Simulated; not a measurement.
# Where F_i (6-fold void) puts its levels in the gap of K2TiF6 (P-3m1)

Aim: at which Fermi levels does F_i (6-fold void) in K2TiF6 (P-3m1) change its charge? The model is a cell of 54 host atoms with 1 F put in.

Calculated with an electronic-structure code; place-levels on PBEsol runs: charge-transition levels and formation energies with image-charge correction and potential alignment at the atomic sites.

### 1. The starting structure

The cell holds 55 atoms: 12 K, 6 Ti and 37 F. Its edges and angles: a = 9.892 Å, b = 9.892 Å, c = 9.271 Å, α = 90.0°, β = 90.0°, γ = 120.0°. It derives from K2TiF6 (space group P-3m1). Nearest the centre at fractional (0.000, 1.000, 0.250): F55 at 0.00 Å, F25 at 2.01 Å, F18 at 2.01 Å, F19 at 2.01 Å, F24 at 2.01 Å, F13 at 2.01 Å, F10 at 2.01 Å, Ti7 at 2.32 Å.

As a file:

```xyz
55
Lattice="8.5671 4.9462 0.0000 -8.5671 4.9462 0.0000 0.0000 0.0000 9.2708" Properties=species:S:1:pos:R:3 pbc="T T T"
K    -5.7114    3.2975    3.2439
K     0.0000    3.2975    3.2439
K     5.7114    3.2975    3.2439
K    -2.8557    1.6487    1.3915
K     2.8557    1.6487    1.3915
K     0.0000    6.5950    1.3915
Ti    0.0000    0.0000    0.0000
Ti   -2.8557    4.9462    0.0000
Ti    2.8557    4.9462    0.0000
F     1.3456    0.7769    3.5904
F    -1.5101    5.7231    3.5904
F     4.2013    5.7231    3.5904
F    -1.3456    0.7769    3.5904
F    -4.2013    5.7231    3.5904
F     1.5101    5.7231    3.5904
F    -2.8557    3.3924    3.5904
F     2.8557    3.3924    3.5904
F     0.0000    8.3386    3.5904
F     0.0000    1.5538    1.0450
F    -2.8557    6.5000    1.0450
F     2.8557    6.5000    1.0450
F    -4.2013    4.1693    1.0450
F     1.5101    4.1693    1.0450
F     7.2215    4.1693    1.0450
F    -7.2215    4.1693    1.0450
F    -1.5101    4.1693    1.0450
F     4.2013    4.1693    1.0450
K    -5.7114    3.2975    7.8793
K     0.0000    3.2975    7.8793
K     5.7114    3.2975    7.8793
K    -2.8557    1.6487    6.0269
K     2.8557    1.6487    6.0269
K     0.0000    6.5950    6.0269
Ti    0.0000    0.0000    4.6354
Ti   -2.8557    4.9462    4.6354
Ti    2.8557    4.9462    4.6354
F     1.3456    0.7769    8.2258
F    -1.5101    5.7231    8.2258
F     4.2013    5.7231    8.2258
F    -1.3456    0.7769    8.2258
F    -4.2013    5.7231    8.2258
F     1.5101    5.7231    8.2258
F    -2.8557    3.3924    8.2258
F     2.8557    3.3924    8.2258
F     0.0000    8.3386    8.2258
F     0.0000    1.5538    5.6804
F    -2.8557    6.5000    5.6804
F     2.8557    6.5000    5.6804
F    -4.2013    4.1693    5.6804
F     1.5101    4.1693    5.6804
F     7.2215    4.1693    5.6804
F    -7.2215    4.1693    5.6804
F    -1.5101    4.1693    5.6804
F     4.2013    4.1693    5.6804
F    -8.5671    4.9462    2.3177
```

The host's dielectric constants go in as inputs: (2.35, 2.35, 2.30) for the electrons alone, (9.46, 9.46, 10.69) with the ions, from a response run on this crystal (DFPT, PBEsol) at that run's own cell.

The cell's shortest repeat is 9.3 Å.

### 2. What was run first

A transition level is the Fermi level at which two charge states cost the same, so each charge needs its own total energy, at its own relaxed structure.

Random displacements of about 0.05 Å break the site symmetry at the start, so that the relaxation can reach a distorted minimum if there is one. Forces are taken at one point at (¼, ¼, ¼). The cell holds 1 electron more than the neutral one, with a uniform background that keeps it neutral on the whole.

The sampling was tested on the host first: at the k-points planned (1x1x1 shifted 0.25 0.25 0.25) its energy lies 0.000 eV an atom from the dense-mesh value, under the bound of 0.02 eV set for this test; that bounds the host's error, not the defect's.

One state's input; the others differ in charge, spin, start and seed, and in occupations where the table says so.

Contents of qm1.relax/input.yaml:

```yaml
crystal:
  lattice:
    - [8.56710139, 4.94621829, 0.0]
    - [-8.56710139, 4.94621829, 0.0]
    - [0.0, 0.0, 4.63539788]
  atoms:
    - { symbol: K, position: [0.0, 0.66666667, 0.69981213] }
    - { symbol: K, position: [0.33333333, 0.33333333, 0.69981213] }
    - { symbol: K, position: [0.66666667, 0.0, 0.69981213] }
    - { symbol: K, position: [0.0, 0.33333333, 0.30018787] }
    - { symbol: K, position: [0.33333333, 0.0, 0.30018787] }
    - { symbol: K, position: [0.66666667, 0.66666667, 0.30018787] }
    - { symbol: Ti, position: [0.0, 0.0, 0.0] }
    - { symbol: Ti, position: [0.33333333, 0.66666667, 0.0] }
    - { symbol: Ti, position: [0.66666667, 0.33333333, 0.0] }
    - { symbol: F, position: [0.15707123, 0.0, 0.77455413] }
    - { symbol: F, position: [0.49040457, 0.66666667, 0.77455413] }
    - { symbol: F, position: [0.8237379, 0.33333333, 0.77455413] }
    - { symbol: F, position: [0.0, 0.15707123, 0.77455413] }
    - { symbol: F, position: [0.33333333, 0.8237379, 0.77455413] }
    - { symbol: F, position: [0.66666667, 0.49040457, 0.77455413] }
    - { symbol: F, position: [0.1762621, 0.50959543, 0.77455413] }
    - { symbol: F, position: [0.50959543, 0.1762621, 0.77455413] }
    - { symbol: F, position: [0.84292877, 0.84292877, 0.77455413] }
    - { symbol: F, position: [0.15707123, 0.15707123, 0.22544587] }
    - { symbol: F, position: [0.49040457, 0.8237379, 0.22544587] }
    - { symbol: F, position: [0.8237379, 0.49040457, 0.22544587] }
    - { symbol: F, position: [0.1762621, 0.66666667, 0.22544587] }
    - { symbol: F, position: [0.50959543, 0.33333333, 0.22544587] }
    - { symbol: F, position: [0.84292877, 0.0, 0.22544587] }
    - { symbol: F, position: [0.0, 0.84292877, 0.22544587] }
    - { symbol: F, position: [0.33333333, 0.50959543, 0.22544587] }
    - { symbol: F, position: [0.66666667, 0.1762621, 0.22544587] }
  supercell: [1, 1, 2]
  defects: [{ interstitial: { symbol: F, position: [0.0, 1.0, 0.25] } }]
total_charge: -1
basis:
  ecutwfc: 420
  xc_grid: 2
hamiltonian:
  xc: pbesol
kpoints:
  mp_grid: { grid: [1, 1, 1], shift: [0.25, 0.25, 0.25] }
scf:
  occupations: { method: fixed }
  max_iter: 100
output:
  forces: true
  charged_corrections: { epsilon: [2.35, 2.35, 2.3], static_epsilon: [9.46, 9.46, 10.69] }
relax:
  f_tol: 0.02
  max_steps: 80
  random_displacement: { amplitude: 0.05, seed: 2126 }
checkpoint:
  write: "../qm1.relax.run"
  compress: false
  write_wavefunctions: true
  write_every: 100000
```

The run is started by

```console
$ dft run input.yaml --threads 4 --pin off --max-ram 7536MiB --backend cpu --events-out ev --progress --plain --runs-dir out
```

The relaxed structure is kept and the sampling changed to a 2×2×2 shifted mesh.

The run of this state that the levels use, under PBEsol:

Contents of qm1.point/input.yaml:

```yaml
crystal:
  checkpoint: "../qm1.relax.run"
  host: checkpoint
total_charge: -1
basis:
  ecutwfc: 420
  xc_grid: 2
hamiltonian:
  xc: pbesol
kpoints:
  mp_grid: { grid: [2, 2, 2], shift: [0.5, 0.5, 0.5] }
scf:
  occupations: { method: fermi_dirac, width: 0.01 }
  max_iter: 100
output:
  forces: true
  eigenvalues: true
  charged_corrections:
    epsilon: [2.35, 2.35, 2.3]
    static_epsilon: [9.46, 9.46, 10.69]
    defect_position: [0.0, 1.0, 0.25]
  eigenstates: { localisation: true }
  populations: true
  band_densities: [{ bands: [v1, v1] }, { bands: [c1, c1] }]
  write_density: true
  write_potential: true
  volumetric_format: npy
  elf: true
checkpoint:
  read: "../qm1.relax.run"
  write: "../qm1.point.run"
  compress: false
  write_wavefunctions: false
  write_every: 100000
```

Relaxations under PBEsol at one point at (¼, ¼, ¼); times on 4 threads of Arm Neoverse V1, shared host:

```tsv
charge	moment (μB)	occupations	outcome	steps	largest displacement against the far atoms (Å)	time
−1	0	fixed	converged	25	1.28	4.6 min
0	1	fixed	converged	23	1.59	8.8 min
+1	0	fixed	not converged	-	-	61 s
+1	0	fermi-dirac	converged	25	1.78	6.8 min
+1	2	fixed	converged	14	0.46	7.2 min
```

Single points under PBEsol at a 2×2×2 shifted mesh; times on 4 threads of Arm Neoverse V1, shared host:

```tsv
charge	moment (μB)	occupations	outcome	time
−1	0	fermi-dirac	converged	67 s
0	1	fermi-dirac	converged	2 min
+1	0	fermi-dirac	converged	64 s
+1	2	fermi-dirac	converged	2.1 min
```

Distances (Å) from F55 to the nearest atoms after relaxation with PBEsol:

```tsv
charge	moment (μB)	1.	2.	3.	4.	5.	6.
−1	0	Ti 1.93	F 2.27	F 2.27	K 2.45	F 2.47	F 2.70
0	1	Ti 1.98	F 2.09	F 2.39	F 2.56	K 2.57	F 2.67
+1	0	F 1.71	Ti 2.08	F 2.47	F 2.65	F 2.68	F 2.72
+1	2	F 2.01	F 2.02	F 2.09	F 2.10	F 2.43	F 2.43
```

### 3. Placing the levels, PBEsol

A charged cell interacts with its images and the background, and its potential has another zero than the host's. place-levels removes the first by a point-charge model, screened by the static dielectric constant since the ions have relaxed around the charge, and the second by comparing potentials at atoms far from the defect.

The host is a run of the defect-free crystal in the same cutoffs, grids and k-points, so that basis and sampling errors cancel in part in the differences. Its band edges come from a run of the primitive cell that searches the zone for them. The host is run in a cell of 27 atoms on a matching mesh. Chemical potentials are energies per atom of F (F2 molecule), run with the same functional and cutoff.

Contents of levels.point.yaml:

```yaml
host:
  run: host.point.run
  levels_from: { run: edges.point.run }
states: [qm1.point.run, q0_M1.point.run, qp1.point.run, qp1_M2.point.run]
geometry_from:
  qm1.point.run: qm1.relax.run
  q0_M1.point.run: q0_M1.relax.run
  qp1.point.run: qp1.relax_smeared.run
  qp1_M2.point.run: qp1_M2.relax.run
  host.point.run: host.relax.run
chemical_potentials:
  F:
    energy: -797.642924
    dataset: <sha256 of the dataset>
epsilon: [2.35, 2.35, 2.3]
static_epsilon: [9.46, 9.46, 10.69]
vertical:
  - { from: qm1.point.run, to: qm1.point_neutral.run }
  - { from: qp1.point.run, to: qp1.point_neutral.run }
  - { from: qp1_M2.point.run, to: qp1_M2.point_neutral.run }
```

The run is started by

```console
$ dft place-levels levels.point.yaml -- --threads 4 --pin off --max-ram 7536MiB
```

Numbers of over 12 decimals in the logs are rounded to 6 here.

The program printed:

```text
[... repeated set-up lines and file paths are left out, and long positions are rounded to six places ...]
(+1/0) 0.747 eV above the valence edge, 4.260 eV under the conduction edge
(0/-1) 1.656 eV above the valence edge, 3.351 eV under the conduction edge
formation energy of charge +1: +0.171 eV with the Fermi level at the valence edge
formation energy of charge 0: +0.918 eV with the Fermi level at the valence edge
formation energy of charge -1: +2.573 eV with the Fermi level at the valence edge
vertical -1 to 0: no energy, since no alignment is typed
  the change from vertical[0].from (qm1.point.run) to vertical[0].to (qm1.point_neutral.run): by its potential at epsilon [2.35, 2.35, 2.3] it stands at 0.996 0.000 0.470, with an rms radius of about 2.2 Å (1.1 1.4 1.2 Å across the planes of the cell's [...]
vertical +1 to 0: no energy, since no alignment is typed
  the change from vertical[1].from (qp1.point.run) to vertical[1].to (qp1.point_neutral.run): by its potential at epsilon [2.35, 2.35, 2.3] it stands at 0.903 0.230 0.417, with an rms radius of about 1.4 Å (1.0 1.0 0.0 Å across the planes of the cell's [...]
vertical +1 to 0: no energy, since no alignment is typed
  the change from vertical[2].from (qp1_M2.point.run) to vertical[2].to (qp1_M2.point_neutral.run): by its potential at epsilon [2.35, 2.35, 2.3] it stands at 0.014 0.009 0.244, with an rms radius of about 2.1 Å (0.8 0.0 1.9 Å across the planes of the cell's [...]
  edges by pbesol of host.levels_from (edges.point.run), its mesh sampled to repeats of 27.81 Å (the valence edge +0.006 eV and the conduction edge -0.024 eV from those of the host's own run), gap 5.007 eV; the host is sampled to repeats of 19.78 Å
  the defect's cells are sampled to repeats of 19.78 Å, like sampling
  charge +1: -62726.8951 eV with its correction of +0.253 eV, at epsilon [9.46, 9.46, 10.69], aligned at sites: +0.0263 eV, mean over 22 atomic sites at or beyond 4.64 Å from the defect at [0.0000, 1.0000, 0.2500], with +0.000000 for the charge's moments and [...]
  charge 0: +0.000 eV for its dipole among its images, +0.024 omitted
  charge -1: -62721.2746 eV with its correction of +0.141 eV, at epsilon [9.46, 9.46, 10.69], aligned at sites: +0.0851 eV, mean over 22 atomic sites at or beyond 4.64 Å from the defect at [0.0000, 1.0000, 0.2500], with +0.000000 for the charge's moments and [...]
  charge +1: states[3] (qp1_M2.point.run) stands 1.304 eV higher, with a moment of 2.00 μB against 0.00
  of states[2] (qp1.point.run): its alignment with the host at atomic sites is doubtful: a part of the defect, F at [0.9137, 0.2411, 0.3795], stands 3.15 Å off the defect's place or the host's site by it, at or past 2.76 Å (0.6 of the 4.64 Å from which on the [...]
  of states[1] (q0_M1.point.run): its alignment with the host at atomic sites is doubtful: a part of the defect, F at [0.8837, 0.7699, 0.4941], stands 3.00 Å off the defect's place or the host's site by it, at or past 2.76 Å (0.6 of the 4.64 Å from which on [...]
  of states[0] (qm1.point.run): its alignment with the host at atomic sites is doubtful: the cell is too small to show whether the defect's potential has decayed: take a larger one; [...]
  of states[3] (qp1_M2.point.run): it parts from the run at its places by a charge that spreads by about 1.9 Å along one vector (1.6 Å or more is wide), by its potential at epsilon [2.35, 2.35, 2.3], taken for that of held ions (one typed too small widens [...]
  of vertical[0].from (qm1.point.run): its displacements don't fall off away from the defect: farther atoms stand 0.091 Å off the host's places. [...]
  vertical[0].to (qm1.point_neutral.run): levels filled in part (TS 0.006 eV): its energy is of no whole electron's
  of vertical[0].to (qm1.point_neutral.run): its displacements don't fall off away from the defect: farther atoms stand 0.091 Å off the host's places. [...]
  of vertical[1].from (qp1.point.run): its displacements don't fall off away from the defect: farther atoms stand 0.056 Å off the host's places. [...]
  of vertical[1].to (qp1.point_neutral.run): 1 atoms far from the defect have another moment or other orbitals than at the change's other end, and its energy holds that difference: end both runs in one magnetic state; [...]
  of vertical[2].from (qp1_M2.point.run): stability_check_not_made; [...]
  of vertical[2].to (qp1_M2.point_neutral.run): it set out from the moments of a save, which an earlier run chose (saved_moments_taken)
```

Elapsed: 0.46 s, on 4 threads of Arm Neoverse V1, shared host.

Levels between the charges placed, in eV above the valence top:

```tsv
	gap (eV)	(+1/0)	(0/−1)
PBEsol	5.01	0.75	1.66
```

Corrections by state:

```tsv
charge	moment (μB)	image terms and alignment (eV)	band filling (eV)	ε used	over the lowest of its charge, as the program ranks them, band filling apart (eV)
+1	0.0	0.253	-	principal values (9.46, 9.46, 10.69)	0.000
0	1.0	0.000	-	-	0.000
−1	0.0	0.141	-	principal values (9.46, 9.46, 10.69)	0.000
+1	2.0	0.393	-	principal values (9.46, 9.46, 10.69)	1.304
```

The charged structures listed were also run neutral, and place-levels reads from each pair, by the potential or the spins, how wide the charge is by which they differ; that can be the carrier of either run.

```tsv
charge	rms radius (Å)	spread where it is widest against the cell (Å)	wide from (Å)	reading
+1	1.4	0.98	1.48	narrow
−1	2.2	1.45	1.48	narrow
```

The neutral runs of these pairs need not share the spin of the lowest neutral state, and very wide values only mean spread over the cell.

From the program's caveats on the states, each cut to its opening words:

- charge +1: its alignment with the host at atomic sites is doubtful: a part of the defect, F at [0.9137, 0.2411, 0.3795], stands 3.15 Å off the defect's place or the [...]
- charge +1, 0 (1 μB), −1, +1 (2 μB): its alignment with the host at atomic sites is doubtful: the cell is too small to show whether the defect's potential has decayed: take a larger one
- charge +1: its displacements don't fall off away from the defect: farther atoms stand 0.056 Å off the host's places
- charge 0 (1 μB): its alignment with the host at atomic sites is doubtful: a part of the defect, F at [0.8837, 0.7699, 0.4941], stands 3.00 Å off the defect's place or the [...]
- charge 0 (1 μB): its displacements don't fall off away from the defect: farther atoms stand 0.031 Å off the host's places
- charge 0 (1 μB), +1 (2 μB): flagged: stability check not made
- charge −1: its displacements don't fall off away from the defect: farther atoms stand 0.091 Å off the host's places
- charge +1 (2 μB): it parts from the run at its places by a charge that spreads by about 1.9 Å along one vector (1.6 Å or more is wide), by its potential at epsilon [2.35, 2.35, [...]

Chemical potentials of the elements' reference phases, run alike. Formation energy by charge state (elemental references; gap 5.01 eV):

```tsv
charge	at valence top (eV)	at conduction bottom (eV)	correction included (eV)
+1	0.17	5.18	0.25
0	0.92	0.92	0.00
−1	2.57	-2.43	0.14
```

(Fermi level (eV), lowest formation energy (eV)): (0.00, 0.17), (0.45, 0.63), (0.91, 0.92), (1.36, 0.92), (1.82, 0.75), (2.27, 0.30), (2.73, -0.16), (3.19, -0.61), (3.64, -1.07), (4.10, -1.52), (4.55, -1.98), (5.01, -2.43)

### 4. What a wrong or other choice does

A choice is tested by changing it alone.

levels.try0.yaml is levels.point.yaml with these lines changed:

```diff
-epsilon: [2.35, 2.35, 2.3]
-static_epsilon: [9.46, 9.46, 10.69]
+epsilon: 500.0
+static_epsilon: 500.0
```

The run is started by

```console
$ dft place-levels levels.try0.yaml -- --threads 4 --pin off --max-ram 7536MiB
```

The program printed:

```text
(+1/0) 0.885 eV above the valence edge, 4.122 eV under the conduction edge
(0/-1) 1.518 eV above the valence edge, 3.489 eV under the conduction edge
formation energy of charge +1: +0.033 eV with the Fermi level at the valence edge
formation energy of charge 0: +0.918 eV with the Fermi level at the valence edge
formation energy of charge -1: +2.435 eV with the Fermi level at the valence edge
vertical -1 to 0: no energy, since no alignment is typed
vertical +1 to 0: no energy, since no alignment is typed
vertical +1 to 0: no energy, since no alignment is typed
[...]
[... the lines on each state left out ...]
```

Wall time 0.46 s (4 threads of Arm Neoverse V1, shared host).

The change: a very large dielectric constant, which removes the point-charge term and changes the alignment.

Levels in eV above the valence top; the changed ones are not the defect's:

```tsv
	gap (eV)	(+1/0)	(0/−1)
changed	5.01	0.88	1.52
as set up	5.01	0.75	1.66
```

The largest shift is 0.14 eV.

### 5. Summary of results

```yaml
gap_of_the_host: 5.01 eV (PBEsol)
level_plus_1_over_0: 0.75 eV above the valence top
level_0_minus_1: 1.66 eV above the valence top
lowest_of_the_charges_placed_just_above_the_valence_top_0p02_ev: +1
lowest_of_the_charges_placed_just_below_the_conduction_bottom_0p02_ev: −1
lowest_formation_energy_at_mid_gap_of_the_charges_run_elemental_references: 0.07 eV
```

Of the charges placed (−1, 0 and +1), the lowest changes at 0.75 eV (+1/0) and 1.66 eV (0/−1) above the valence top, in a gap of 5.01 eV. Charges above +1 and below −1 were not placed, so these runs say nothing of levels that involve them. States placed: +1 at 0 μB and 2 μB; 0 at 1 μB; −1 at 0 μB. Other spin states or structures, where not listed, weren't placed. At charge −1, 0 and +1 the atom put in ends up to 1.7 Å from its starting place, so the name tells the start alone and the levels can join different sites. The program doubts the alignment of potentials for at least one state, a sign that the cell is small. What this leaves open: PBEsol makes the gap too small and tends to spread out bound carriers; where a gas molecule sets a chemical potential or the host's formation energy, its binding is uncorrected.

[Logs are printed without paths, hosts, clocks, repeated set-up lines and the standing remarks that a program may print on its own settings, such as how far it seeks lower states.]

[Hosts, paths, dates, database ids (printed as entryN), source tags and the programs' standing remarks are cut or masked in the printed files.]

[Where a table of states has a column of steps, it counts the stored structures, which are thinned; the runs took as many ionic steps or more.]

[A defect's name tells the site on which it was built; relaxed atoms can leave that site.]

[For some hosts the program warned that the k-mesh of the response run may be too coarse for force constants and the static dielectric constant; such warnings are not shown here.]
